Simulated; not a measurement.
# Cost against accuracy in the optics of Te2Mo

How far do the settings move the optical read-outs of Te2Mo?

Method: DFT, PBE, plane-wave PAW, default files, scalar-relativistic, independent-particle optical response without local fields.

The experiments to compare with:

“Optical Constants of Several Multilayer Transition Metal Dichalcogenides Measured by Spectroscopic Ellipsometry in the 300–1700 nm Range: High Index, Anisotropy, and Hyperbolicity” (2022, pmc:9306003) reports for MoTe2, 2H, by spectroscopic ellipsometry (exfoliated thick multilayer flakes on Si): refractive index (in-plane n at 1550 nm) about 4.84.

Most raw output is cut from this account.

## Step 1: The starting structure

Symmetry: P6_3/mmc, No. 194, hexagonal system. Conventional cell: a = 3.518 Å, b = 3.518 Å, c = 13.974 Å, α = 90.00°, β = 90.00°, γ = 120.00°. Nearest to Te lie 3 Mo at 2.72 Å. Nearest to Mo lie 6 Te at 2.72 Å. Farther neighbours and most contacts between anions are not listed.

Coordinates:

```cif
data_structure
_symmetry_space_group_name_H-M 'P6_3/mmc'
_symmetry_Int_Tables_number 194
_cell_length_a 3.5182
_cell_length_b 3.5182
_cell_length_c 13.9736
_cell_angle_alpha 90.000
_cell_angle_beta 90.000
_cell_angle_gamma 120.000
_cell_volume 149.79
loop_
_atom_site_label
_atom_site_type_symbol
_atom_site_symmetry_multiplicity
_atom_site_Wyckoff_symbol
_atom_site_fract_x
_atom_site_fract_y
_atom_site_fract_z
_atom_site_occupancy
Te1 Te 4 f 0.66667 0.33333 0.37900 1
Mo1 Mo 2 c 0.66667 0.33333 0.75000 1
```

## Step 2: Spectrum

With the density converged, the vertical transitions are summed over the zone.

Input file input.yaml:

```yaml
crystal:
  lattice:
    - [3.5182, 0.0, 0.0]
    - [-1.7591, 3.0468505756, 0.0]
    - [0.0, 0.0, 13.9736]
  atoms:
    - { symbol: Te, position: [0.6666666667, 0.3333333333, 0.379] }
    - { symbol: Te, position: [0.3333333333, 0.6666666667, 0.879] }
    - { symbol: Te, position: [0.6666666667, 0.3333333333, 0.121] }
    - { symbol: Te, position: [0.3333333333, 0.6666666667, 0.621] }
    - { symbol: Mo, position: [0.6666666667, 0.3333333333, 0.75] }
    - { symbol: Mo, position: [0.3333333333, 0.6666666667, 0.25] }
kpoints:
  mp_grid: { grid: [7, 7, 2] }
scf:
  occupations: { method: fixed }
hamiltonian:
  xc: pbe
  pseudopotentials: { kind: paw }
output:
  optics:
    e_range: [0, 20]
    de: 0.05
    sigma: 0.1
    nscf_kmesh: { grid: [9, 9, 2] }
    bands: { spectra_wanted_up_to: 20 }
```

The run is started by

```sh
$ dft run input.yaml --threads 4 --pin off --max-ram 8192MiB --backend cpu --events-out ev --progress --plain --runs-dir out
```

Elapsed: 80 s, on 4 threads of Intel Xeon 6975P-C (Granite Rapids), shared host; peak memory 2 GiB; 5.1 min of CPU time.

This step gave:

| Quantity | Value |
| --- | --- |
| electronic dielectric constant ε∞, mean over x, y and z (by symmetry where fewer were run) | 18.73 |
| absorption onset, first axis (α over 10⁴ cm⁻¹, or the direct gap if that lies higher) | 1.041 eV |
| main peak of Im epsilon, first axis | 2.563 eV |
| photocurrent from vertical transitions in a film 500 nm thick on a perfect mirror (two passes), AM1.5G, no front reflection, all carriers collected | 45.81 mA/cm² |
| least direct gap on the mesh | 1.041 eV |
| bands summed | 125 |
| spectra valid up to | 28.20 eV |
| program's estimate of the k-sum error in Im epsilon | 0.07 % |
| electrons in the f-sum | 66.54 |

The Im ε has structure finer than the step of the table below, so its rows give means over 0.5 eV, whole bins alone (the curve runs from 0 to 19.1 eV). Peaks (eV: height): E ∥ x or y 1.75: 24.3, 2.55: 25.6, 3.30: 22.6, 8.50: 7.27; E ∥ z 2.05: 12.4, 3.95: 28.3, 4.65: 18.8, 6.30: 12.0.

Im ε against photon energy; means over each step:

| photon energy (eV) | E ∥ x or y | E ∥ z |
| --- | --- | --- |
| 0.5 | 0 | 0 |
| 1.0 | 2.24 | 0.0705 |
| 1.5 | 17.4 | 2.93 |
| 2.0 | 18.7 | 10.6 |
| 2.5 | 22.3 | 7.88 |
| 3.0 | 20.7 | 9.99 |
| 3.5 | 21.2 | 14.6 |
| 4.0 | 16.0 | 24.3 |
| 4.5 | 15.0 | 16.3 |
| 5.0 | 11.4 | 11.8 |
| 5.5 | 6.17 | 6.60 |
| 6.0 | 3.56 | 9.57 |
| 6.5 | 2.95 | 10.3 |
| 7.0 | 3.02 | 8.68 |
| 7.5 | 3.93 | 8.19 |
| 8.0 | 6.49 | 6.01 |
| 8.5 | 6.97 | 6.67 |
| 9.0 | 5.64 | 6.07 |
| 9.5 | 4.44 | 4.50 |
| 10.0 | 3.03 | 2.57 |
| 10.5 | 2.45 | 1.89 |
| 11.0 | 2.33 | 1.97 |
| 11.5 | 2.07 | 1.94 |
| 12.0 | 2.01 | 2.60 |
| 12.5 | 1.74 | 1.69 |
| 13.0 | 1.44 | 1.39 |
| 13.5 | 1.18 | 0.948 |
| 14.0 | 1.06 | 0.747 |
| 14.5 | 0.969 | 0.764 |
| 15.0 | 0.826 | 0.619 |
| 15.5 | 0.650 | 0.464 |
| 16.0 | 0.564 | 0.491 |
| 16.5 | 0.487 | 0.465 |
| 17.0 | 0.434 | 0.436 |
| 17.5 | 0.407 | 0.390 |
| 18.0 | 0.360 | 0.308 |
| 18.5 | 0.293 | 0.300 |

## Step 3: Spin-orbit coupling

Spin-orbit coupling splits p, d and f bands, most on heavy atoms, and doubles the states to solve for.

This step: DFT, PBE, plane-wave PAW, default files, with spin-orbit coupling, independent-particle optical response without local fields.

Edit input.yaml of step 2 so:

```diff
@@ -18,3 +18,6 @@
   xc: pbe
-  pseudopotentials: { kind: paw }
+  pseudopotentials: { kind: paw_fr }
+magnetization:
+  noncollinear: true
+  spin_orbit: true
 output:
```

Wall time 14 min (4 threads); peak memory 4.9 GiB.

The run was cut off at the time limit after its SCF cycle had converged; no result of it is taken.

## Step 4: Results

```yaml
electronic_dielectric_constant_eps_infinity_mean_over_x_y_and_z_by_symmetry_where_fewer_were_run_independent_particles: 18.7
absorption_onset_first_axis_alpha_over_1e4_cm_minus1_or_the_direct_gap_if_that_lies_higher: 1.04 eV
main_peak_of_im_epsilon_first_axis: 2.56 eV
photocurrent_from_vertical_transitions_in_a_film_500_nm_thick_on_a_perfect_mirror_two_passes_am1p5g_no_front_reflection_all_carriers_collected: 45.8 mA/cm²
```

**Reading.** Absorption passes 10⁴ cm⁻¹ from the direct gap on, 1.04 eV, in the infrared, so it absorbs across the visible. Excitons and phonon-assisted transitions are missing, and so are local fields; PBE gaps are as a rule too small, which pulls the onset down and ε∞ up. In the base run ε includes the program's bounded estimate of what the bands above those summed add. Spin-orbit coupling is left out of the base run although heavy atoms are present. Besides steps told in other documents, this task had 1 step that ran out of time; those not told in a step above aren't shown.

Calculation against experiment:

```
                     quantity  measured  PBE, no local fields
refractive index (at 1550 nm)      4.84         4.94 (+2.0 %)
```

Measured values from pmc:9306003 (2022).

How well it matches: The refractive index is off by +2.0 %: good agreement. No cell relaxation is part of this session.

[Logs are printed without paths, hosts, clocks, repeated set-up lines and the standing remarks that a program may print on its own settings, such as how far it seeks lower states.]

[Hosts, paths, dates, database ids (printed as entryN), source tags and the programs' standing remarks are cut or masked in the printed files.]
